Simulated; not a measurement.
# The vacancy V_O in SiO2 (P3_121) at charge +1

Wanted: the geometry of V_O at charge +1 in SiO2 (P3_121), and the states that it brings. We take a cell of 432 host atoms with 1 O taken out.

Program: an electronic-structure code. Level of theory: plane-wave PAW DFT, PBEsol; relaxation and single points of a defect supercell at fixed charge in a uniform background. Results are calculated unless marked as measured.

### 1. Set-up

The cell holds 431 atoms: 144 Si and 287 O. Cell: a = 17.142 Å, b = 17.142 Å, c = 21.765 Å, α = 90.0°, β = 90.0°, γ = 120.0°. It derives from SiO2 (space group P3_121). Nearest the centre at fractional (0.407, 0.520, 0.530): Si57 at 1.62 Å, Si171 at 1.62 Å, O54 at 2.63 Å, O74 at 2.64 Å, O182 at 2.64 Å, O185 at 2.65 Å, O38 at 2.67 Å, O178 at 2.67 Å. The cell carries charge +1.

Known beforehand: the electronic dielectric constant, (2.49, 2.49, 2.52), and the static one, (4.63, 4.63, 4.85), computed on the host (DFPT, PBEsol).

The cell's shortest repeat is 17.1 Å.

The run is spin-polarised, with the moment locked to 1 μB.

### 2. Relaxing the atoms, PBEsol

Each atom starts 0.04 Å or so off its site in a random direction. Forces are taken at the zone centre alone. The cell holds 1 electron fewer than the neutral one, with a uniform background that keeps it neutral on the whole. The electron count is odd, so at least one spin is unpaired; this run locks the moment at 1 μB.

File qp1_M1.relax/input.yaml:

```yaml
crystal:
  lattice:
    - [7.4226206, 4.285452, 0.0]
    - [-7.4226206, 4.285452, 0.0]
    - [0.0, 0.0, 5.44132167]
  atoms:
    - { symbol: Si, position: [0.01981, 0.509905, 0.0] }
    - { symbol: Si, position: [0.353143, 0.176572, 0.0] }
    - { symbol: Si, position: [0.686477, 0.843238, 0.0] }
    - { symbol: Si, position: [0.156762, 0.313523, 0.666667] }
    - { symbol: Si, position: [0.490095, 0.98019, 0.666667] }
    - { symbol: Si, position: [0.823428, 0.646857, 0.666667] }
    - { symbol: Si, position: [0.156762, 0.843238, 0.333333] }
    - { symbol: Si, position: [0.490095, 0.509905, 0.333333] }
    - { symbol: Si, position: [0.823428, 0.176572, 0.333333] }
    - { symbol: O, position: [0.226523, 0.185964, 0.785389] }
    - { symbol: O, position: [0.559856, 0.852631, 0.785389] }
    - { symbol: O, position: [0.89319, 0.519297, 0.785389] }
    - { symbol: O, position: [0.147369, 0.707226, 0.118722] }
    - { symbol: O, position: [0.480703, 0.373892, 0.118722] }
    - { symbol: O, position: [0.814036, 0.040559, 0.118722] }
    - { symbol: O, position: [0.292774, 0.440144, 0.452055] }
    - { symbol: O, position: [0.626108, 0.10681, 0.452055] }
    - { symbol: O, position: [0.959441, 0.773477, 0.452055] }
    - { symbol: O, position: [0.226523, 0.040559, 0.214611] }
    - { symbol: O, position: [0.559856, 0.707226, 0.214611] }
    - { symbol: O, position: [0.89319, 0.373892, 0.214611] }
    - { symbol: O, position: [0.292774, 0.852631, 0.547945] }
    - { symbol: O, position: [0.626108, 0.519297, 0.547945] }
    - { symbol: O, position: [0.959441, 0.185964, 0.547945] }
    - { symbol: O, position: [0.147369, 0.440144, 0.881278] }
    - { symbol: O, position: [0.480703, 0.10681, 0.881278] }
    - { symbol: O, position: [0.814036, 0.773477, 0.881278] }
  supercell: [2, 2, 4]
  defects: [{ vacancy: 176 }]
total_charge: 1
basis:
  ecutwfc: 420
  xc_grid: 2
hamiltonian:
  xc: pbesol
  pseudopotentials: { kind: paw, paw: { folder: soft_1 }, xc_functional: pbe }
kpoints:
  mp_grid: { grid: [1, 1, 1] }
magnetization:
  spin_polarized: true
  initial_magnetization: 1
  spin_locking: { lock_magnetization: hard }
scf:
  occupations: { method: fixed }
  max_iter: 80
output:
  forces: true
  charged_corrections:
    epsilon: [2.49, 2.49, 2.52]
    static_epsilon: [4.63, 4.63, 4.85]
    defect_position: [0.407018, 0.52028, 0.52968]
relax:
  f_tol: 0.02
  max_steps: 60
  random_displacement: { amplitude: 0.04, seed: 7542 }
checkpoint:
  write: "../qp1_M1.relax.run"
  compress: false
  write_wavefunctions: true
  write_every: 100000
```

The run is started by

```console
$ dft run input.yaml --threads 32 --pin off --max-ram 84787MiB --backend cuda --events-out ev --progress --plain --runs-dir out --max-vram 78GiB
```

Numbers of over 12 decimals in the logs are rounded to 6 here.

The log of the run:

```text
[... repeated set-up lines and file paths are left out, and long positions are rounded to six places ...]
Engine: dft, aarch64-unknown-linux-gnu
Pseudopotentials: kind: paw
Pseudopotential: Si, paw, valence charge 4, recommended cutoff 420 eV (normal), soft_1/Si.paw
Pseudopotential: O, paw, valence charge 6, recommended cutoff 420 eV (normal), soft_1/O.paw
Functional definition: PBEsol
  exchange = pbesol_x
  correlation = pbesol_c
[...]
Crystal: 431 atoms, lattice volume = 5538.706 Å³
Basis set: ecut = 420 eV, 108265 PW (Γ), exchange–correlation on 240×240×300 points (8 copies of the dense FFT grid, shifted against one another)
Bands: 1580, of which v1, the nominal top of the filled ones, is band 1149 counted from 1 (1148 counted from 0)
Symmetry: 1 space group operations
k-points: 1
Non-local potential: Si, projectors of the file, l = 0: 2, l = 1: 2, l = 2: 1
Non-local potential: O, projectors of the file, l = 0: 2, l = 1: 2, l = 2: 1
PAW form: soft (Blöchl's): semilocal exchange-correlation on the pseudo side does not see the compensation charge
PAW frozen core: Si, regenerated for the run's functional, and the local potential with it (the file was generated under x = pbe(κ = 0.804, μ = 0.219515), c = pbe(β = 0.066725))
PAW frozen core: O, regenerated for the run's functional, and the local potential with it (the file was generated under x = pbe(κ = 0.804, μ = 0.219515), c = pbe(β = 0.066725))
PAW one-centre angular grid: Si, 110 points (default); XC on 64 Gauss nodes
PAW one-centre angular grid: O, 110 points (default); XC on 64 Gauss nodes
Initial density: superposition of atomic densities (chi_scale 0.1, normalization cell, long waves kept (reshape's long-wave potential 0.14 eV rms))
Starting moments: Σ|m| = 1 μB on 431 of 431 sites
Initial wavefunctions: pseudopotential atomic-orbital guess
[...]
Functional: x = pbesol(κ = 0.804, μ = 0.123457), c = pbesol(β = 0.046)
SCF iter   1: F=—  HF=-251154.822653 eV  |Δ(HF+E_count)|=         —  Δρ=6.17e-2 (↑6.15e-2 ↓6.17e-2)  dr2=7.63e2  dr2_m=1.26e-1  M=1.000 μB ∫|m|=1.056 μB  Hψ=10018
preconditioner: auto → Resta (q_TF=auto, 2.356 Å⁻¹)  ε∞=2.8  [insulator: Δε(μ)=2.771 eV  Ē_g=17.874 eV  n_scr=1228 (ndim 8)  ℏωp=23.9 eV  f_vac=0.006  ε∞_Penn≈2.8]
spin=Collinear: Resta preconditioning applied to the charge; magnetization (m = ρ↑ − ρ↓) channel mixes plain (no charge-response kernel on spin).
SCF iter   2: F=—  HF=-250979.541261 eV  |Δ(HF+E_count)|=    1.75e2  Δρ=2.84e-2 (↑2.83e-2 ↓2.84e-2)  dr2=1.66e2  dr2_m=6.35e-2  M=1.000 μB ∫|m|=1.045 μB  Hψ=5487
[...]
SCF iter  10: F=-250941.992418 eV  HF=-250941.992418 eV  |Δ(HF+E_count)|=   2.69e-5  Δρ=3.46e-6 (↑3.32e-6 ↓3.46e-6)  dr2=1.95e-6  dr2_m=2.78e-9  M=1.000 μB ∫|m|=1.040 μB  Hψ=8271
SCF 1 converged in 10 iterations: F = -250941.992418 eV  dr2 = 1.95e-6
  greatest PAW one-centre occupation: 0.866 electrons in one spin orbital (limit 2), on the O atom at site 181 (counted from 0), in its partial waves of l = 0
relax step   1: F+E_penalty+E_count = -250941.99241836 eV  Δ(F+E_penalty+E_count) = +0.000e0 eV  max|allowed force component| = 3.461e0 eV/Å  Δτ_max = 0.0000 Å  (10 SCF iters, dr2 threshold 1.00e-5 eV, accepted)
[... the SCF cycles and remarks between the steps are left out from here to the last step ...]
relax step   2: F+E_penalty+E_count = -250948.38855373 eV  Δ(F+E_penalty+E_count) = -6.396e0 eV  max|allowed force component| = 2.088e0 eV/Å  Δτ_max = 0.0419 Å  (6 SCF iters, dr2 threshold 1.00e-4 eV, accepted)
relax step   3: F+E_penalty+E_count = -250953.28522285 eV  Δ(F+E_penalty+E_count) = -4.897e0 eV  max|allowed force component| = 3.812e-1 eV/Å  Δτ_max = 0.2000 Å  (7 SCF iters, dr2 threshold 1.00e-4 eV, accepted)
relax step   4: F+E_penalty+E_count = -250953.34919908 eV  Δ(F+E_penalty+E_count) = -6.398e-2 eV  max|allowed force component| = 2.070e-1 eV/Å  Δτ_max = 0.1443 Å  (7 SCF iters, dr2 threshold 9.08e-6 eV, accepted)
relax step   5: F+E_penalty+E_count = -250953.36804443 eV  Δ(F+E_penalty+E_count) = -1.885e-2 eV  max|allowed force component| = 1.655e-1 eV/Å  Δτ_max = 0.0685 Å  (7 SCF iters, dr2 threshold 2.68e-6 eV, accepted)
relax step   6: F+E_penalty+E_count = -250953.37929655 eV  Δ(F+E_penalty+E_count) = -1.125e-2 eV  max|allowed force component| = 9.267e-2 eV/Å  Δτ_max = 0.0712 Å  (6 SCF iters, dr2 threshold 8.08e-6 eV, accepted)
relax step   7: F+E_penalty+E_count = -250953.38421842 eV  Δ(F+E_penalty+E_count) = -4.922e-3 eV  max|allowed force component| = 1.069e-1 eV/Å  Δτ_max = 0.0933 Å  (7 SCF iters, dr2 threshold 2.69e-6 eV, accepted)
relax step   8: F+E_penalty+E_count = -250953.38274346 eV  Δ(F+E_penalty+E_count) = +1.475e-3 eV  max|allowed force component| = 6.043e-2 eV/Å  Δτ_max = 0.0816 Å  (6 SCF iters, dr2 threshold 3.58e-6 eV, rejected (line search))
relax step   9: F+E_penalty+E_count = -250953.38600923 eV  Δ(F+E_penalty+E_count) = -1.791e-3 eV  max|allowed force component| = 5.799e-2 eV/Å  Δτ_max = 0.0408 Å  (8 SCF iters, accepted)
relax step  10: F+E_penalty+E_count = -250953.38667854 eV  Δ(F+E_penalty+E_count) = -6.693e-4 eV  max|allowed force component| = 2.033e-2 eV/Å  Δτ_max = 0.0160 Å  (5 SCF iters, dr2 threshold 9.90e-7 eV, accepted)
[...]
SCF iter   2: F=—  HF=-250953.386784 eV  |Δ(HF+E_count)|=   1.28e-3  Δρ=2.43e-5 (↑2.38e-5 ↓2.43e-5)  dr2=8.49e-5  dr2_m=6.33e-7  M=1.000 μB ∫|m|=1.038 μB  Hψ=4714
SCF iter   3: F=—  HF=-250953.386762 eV  |Δ(HF+E_count)|=   2.18e-5  Δρ=4.99e-6 (↑4.64e-6 ↓4.99e-6)  dr2=3.23e-6  dr2_m=2.77e-8  M=1.000 μB ∫|m|=1.039 μB  Hψ=5696
SCF iter   4: F=—  HF=-250953.386762 eV  |Δ(HF+E_count)|=   2.90e-7  Δρ=1.62e-6 (↑1.48e-6 ↓1.62e-6)  dr2=4.00e-7  dr2_m=4.95e-9  M=1.000 μB ∫|m|=1.039 μB  Hψ=4759
SCF iter   5: F=-250953.386762 eV  HF=-250953.386762 eV  |Δ(HF+E_count)|=   1.05e-7  Δρ=5.74e-7 (↑4.90e-7 ↓5.74e-7)  dr2=5.80e-8  dr2_m=4.51e-10  M=1.000 μB ∫|m|=1.039 μB  Hψ=9244
SCF 11 converged in 5 iterations: F = -250953.386762 eV  dr2 = 5.80e-8
relax step  11: F+E_penalty+E_count = -250953.38676216 eV  Δ(F+E_penalty+E_count) = -8.362e-5 eV  max|allowed force component| = 6.492e-3 eV/Å  Δτ_max = 0.0016 Å  (5 SCF iters, accepted)
[...]
NSCF: frozen V_eff on 1 k-points
the band table was solved once a step of the walk had ended and its energy, with any forces and stress, was formed, with the checks that follow a solve (18457 applications of the Hamiltonian). They found nothing against the state; [...]
SCF converged after 5 iterations
Magnetization: 1.0000 μB (1149.0000 up, 1148.0000 down)
Absolute magnetization: 1.0417 μB (∫|ρ↑−ρ↓|, with the PAW one-centre terms)
Spin contamination: 0.0017 ħ² per cell (⟨S²⟩ above its minimum at these occupations)
Per-site moments (μB) at R_I (Å): [(4.320973746722273e-8, 0.668283), (6.0122823528398394e-9, 0.667941), (1.1614790975299444e-8, 0.668361), [... 6 left out ...]
Free energy (F): -250953.386762 eV
Harris-Foulkes:  -250953.386762 eV  (|F-HF|=1.08e-8)
Internal energy: -250953.386762 eV  (E = F + TS)
E sigma→0 (E₀):  -250953.386762 eV
Fermi energy:    2.476882 (↑ 2.476882, ↓ 2.284786) eV
--- Per-component energies (eV) ---
  E_band       = -10402.917569
  E_kinetic    = 55561.198604
  E_local      = -140882.510835  (includes V_loc(G=0)·N_el)
  E_nonlocal   = 18305.480801
  E_hartree    = 51387.147487
  E_xc         = -28472.426207
  E_vxc        = -33089.146910  (∫ρ·V_xc dr)
  E_paw        = -117052.813983  (= ΣΔE_a)
  E_vpaw       = -13072.476501  (= ΣTr[D̂ρ^β])
  E_aug_tail   = 0.239775  (compensation charges beyond the density's cutoff)
  E_ewald      = -89814.374776
  E_core_change = 14.672373  (= ΣΔE_core)
  E_smearing   = -0.000000  (= −TS)
  E_closure    = 0.000000  (closes the sum)
  E_deformation_potential = 11.648743  (in the stress; not in F)
  Σ components = -250953.386762   (vs F -250953.386762, Δ=0.00e0)
--- Forces (eV/Å), atoms counted from 1 ---
  atom   1  Si     0.00087100     0.00031798     0.00007952
  atom   2  Si     0.00023987    -0.00017828     0.00048232
  [... 4 atoms left out ...]
  [... 425 more lines of this table ...]
  max |Σ_I F_I| component: 3.83e-5 eV/Å
--- Charged-cell corrections in eV (Makov–Payne, q = +1.000 e, ε = [4.630, 4.630, 4.850]) ---
  F (periodic)     = -250953.386762  (uncorrected; the corrections below are reported, never added to it)
  E_corr1          = +0.240362  (monopole, q²α_M/2ε̄L, of the cell on which ε is isotropic)
  F Makov-Payne    = -250953.146400  (F + E_corr1; no measured alignment; for a localised charge, not one spread in a band: unchecked)
  no potential alignment in this run, which stands beside a crystal: run the host's input off dft write-host-input, and read the two finished runs by dft place-levels (neither reads a slab, a wire or a sheet, whose cell leaves a vacuum)
--- Band table (eV) ---
  k-point 0 ↑: bands = ["-17.2757", "-17.1823", "-16.9614", "-16.9527", "-16.9109", "-16.8543", "-16.8396", "-16.8268", "-16.8079", [... rest cut ...]
  k-point 0 ↓: bands = ["-17.2253", "-17.1307", "-16.9508", "-16.9411", "-16.9014", "-16.8473", "-16.8293", "-16.8218", "-16.8050", [... rest cut ...]
--- Relaxed structure (11 steps of the walk, 10 accepted, 0 SCFs on fresh bases) ---
  F+E_penalty+E_count = -250953.38676216 eV   max|allowed force component| = 6.492e-3 eV/Å
  atoms:
    - { symbol: Si, position: [0.010418, 0.255486, -5.2625460994469586e-5] }
    - { symbol: Si, position: [0.176511, 0.088731, 0.000173] }
    [... 4 atoms left out ...]
  [... 425 more lines of this table ...]
```

It took 50 s on 1 × NVIDIA GB200 with 32 threads of Arm Neoverse V2, shared host; peak memory 9.4 GiB.

Step by step:

| step | energy less that of the first step (eV) | largest force component (eV/Å) |
| --- | --- | --- |
| 1 | 0.0000 | 3.4615 |
| 2 | -6.3961 | 2.0877 |
| 3 | -11.2928 | 0.3812 |
| 4 | -11.3568 | 0.2070 |
| 5 | -11.3756 | 0.1655 |
| 6 | -11.3869 | 0.0927 |
| 7 | -11.3918 | 0.1069 |
| 8 | -11.3903 | 0.0604 |
| 9 | -11.3936 | 0.0580 |
| 10 | -11.3943 | 0.0203 |
| 11 | -11.3943 | 0.0065 |

Relaxation step 8 was tried and not accepted.

The atoms that moved most (Å, from the sites as typed, ahead of the random displacement):

| atom | dx | dy | dz | length |
| --- | --- | --- | --- | --- |
| O182 | 0.258 | -0.281 | -0.343 | 0.513 |
| O390 | 0.082 | -0.231 | 0.175 | 0.301 |
| O38 | -0.097 | 0.161 | 0.134 | 0.231 |
| O185 | 0.139 | -0.067 | -0.123 | 0.197 |
| O288 | 0.095 | -0.107 | -0.102 | 0.176 |
| O178 | 0.100 | -0.119 | -0.066 | 0.169 |
| O50 | -0.105 | 0.083 | 0.075 | 0.154 |
| O402 | -0.013 | -0.124 | -0.086 | 0.152 |

The largest force component ends at 0.0065 eV/Å, within the tolerance of 0.02 eV/Å. The energy fell by 11.39 eV, counted from the randomly displaced start.

The atoms nearest to the centre after the run:

| atom | distance (Å) |
| --- | --- |
| Si171 | 1.518 |
| Si57 | 1.635 |
| O182 | 2.212 |
| O38 | 2.484 |
| O185 | 2.511 |
| O54 | 2.514 |
| O178 | 2.579 |
| O74 | 2.643 |

### 3. Single point

File qp1_M1.gamma/input.yaml:

```yaml
crystal:
  checkpoint: "../qp1_M1.relax.run"
  host: checkpoint
total_charge: 1
basis:
  ecutwfc: 420
  xc_grid: 2
hamiltonian:
  xc: pbesol
  pseudopotentials: { kind: paw, paw: { folder: soft_1 }, xc_functional: pbe }
kpoints:
  mp_grid: { grid: [1, 1, 1] }
magnetization:
  spin_polarized: true
  initial_magnetization: 1
  spin_locking: { lock_magnetization: hard }
scf:
  occupations: { method: fixed }
  max_iter: 80
output:
  forces: true
  charged_corrections:
    epsilon: [2.49, 2.49, 2.52]
    static_epsilon: [4.63, 4.63, 4.85]
    defect_position: [0.407018, 0.52028, 0.52968]
  eigenvalues: true
checkpoint:
  read: "../qp1_M1.relax.run"
  write: "../qp1_M1.gamma.run"
  compress: false
  write_wavefunctions: false
  write_every: 100000
```

The log of the run:

```text
[...]
crystal.checkpoint: the structure is that of <dir>, a `relax` run, at its step 11: its result, under pbesol at a charge of 1 e; 431 atoms read, 0 with a starting moment; crystal.structure_sha256 for this input is
[...]
device memory: the entry about to start is reckoned to put 34.2 GiB on a device that reports 168.9 GiB free (of which the cap on the GPU budget leaves the run 78.0 GiB)
GPU FFT provider: cuFFT
GPU libraries: cuBLAS 13.8.1, cuFFT 12.4.0, cuSOLVER 12.3.2
GPU matrix products: emulated (plane waves: as basis.precision tells), large ones in fixed point in workspaces of 1.00 GiB
Crystal: 431 atoms, lattice volume = 5538.706 Å³
Basis set: ecut = 420 eV, 108265 PW (Γ), exchange–correlation on 240×240×300 points (8 copies of the dense FFT grid, shifted against one another)
Bands: 1580, of which v1, the nominal top of the filled ones, is band 1149 counted from 1 (1148 counted from 0)
Symmetry: 1 space group operations
[...]
k-points: 1
[...]
Starting moments: Σ|m| = 1 μB on 431 of 431 sites; this step starts from the density that it was given
[...]
GPU buffer pool allocated for 2160000 grid points (all kernels)
GPU transforms: local potential and band sums: pruned to the plane-wave sphere, on 120×120×150
[...]
SCF iter   1: F=—  HF=-250953.386762 eV  |Δ(HF+E_count)|=         —  Δρ=5.73e-7 (↑4.89e-7 ↓5.73e-7)  dr2=5.79e-8  dr2_m=4.53e-10  M=1.000 μB ∫|m|=1.039 μB  Hψ=7435
[...]
SCF iter   2: F=-250953.386762 eV  HF=-250953.386762 eV  |Δ(HF+E_count)|=  8.73e-11  Δρ=2.83e-7 (↑2.48e-7 ↓2.83e-7)  dr2=2.02e-8  dr2_m=2.07e-10  M=1.000 μB ∫|m|=1.039 μB  Hψ=6931
SCF 1 converged in 2 iterations: F = -250953.386762 eV  dr2 = 2.02e-8
[...]
SCF converged after 2 iterations
Magnetization: 1.0000 μB (1149.0000 up, 1148.0000 down)
Absolute magnetization: 1.0417 μB (∫|ρ↑−ρ↓|, with the PAW one-centre terms)
[...]
Per-site moments (μB) at R_I (Å): [(4.313422424050514e-8, 0.668283), (4.932765868874997e-9, 0.667941), (1.1088711902659141e-8, 0.668361), [... 6 left out ...]
Free energy (F): -250953.386762 eV
[...]
Internal energy: -250953.386762 eV  (E = F + TS)
E sigma→0 (E₀):  -250953.386762 eV
Fermi energy:    2.476879 (↑ 2.476879, ↓ 2.284786) eV
[...]
--- Forces (eV/Å), atoms counted from 1 ---
  atom   1  Si     0.00087015     0.00031900     0.00008016
  atom   2  Si     0.00023920    -0.00017794     0.00048397
  [... 4 atoms left out ...]
  [... 425 more lines of this table ...]
  max |Σ_I F_I| component: 1.55e-5 eV/Å
[...]
F Makov-Payne    = n/a  (the rows are of the electrons' constant alone; dft place-levels tells what screens the charge)
[...]
--- Band table (eV) ---
[...]
```

It took 6.4 s on 1 × NVIDIA GB200 with 32 threads; peak memory 5.1 GiB; 20 s of CPU time.

The largest moments in the atoms' spheres: O38 0.05, O178 0.05, O74 0.04, O182 0.04, Si57 0.03, O185 0.03 μB.

(Continued in part 2 of 2.)

[Logs are printed without paths, hosts, clocks, repeated set-up lines and the standing remarks that a program may print on its own settings, such as how far it seeks lower states.]

[Hosts, paths, dates, database ids (printed as entryN), source tags and the programs' standing remarks are cut or masked in the printed files.]

[A defect's name tells the site on which it was built; relaxed atoms can leave that site.]

[For some hosts the program warned that the k-mesh of the response run may be too coarse for force constants and the static dielectric constant; such warnings are not shown here.]
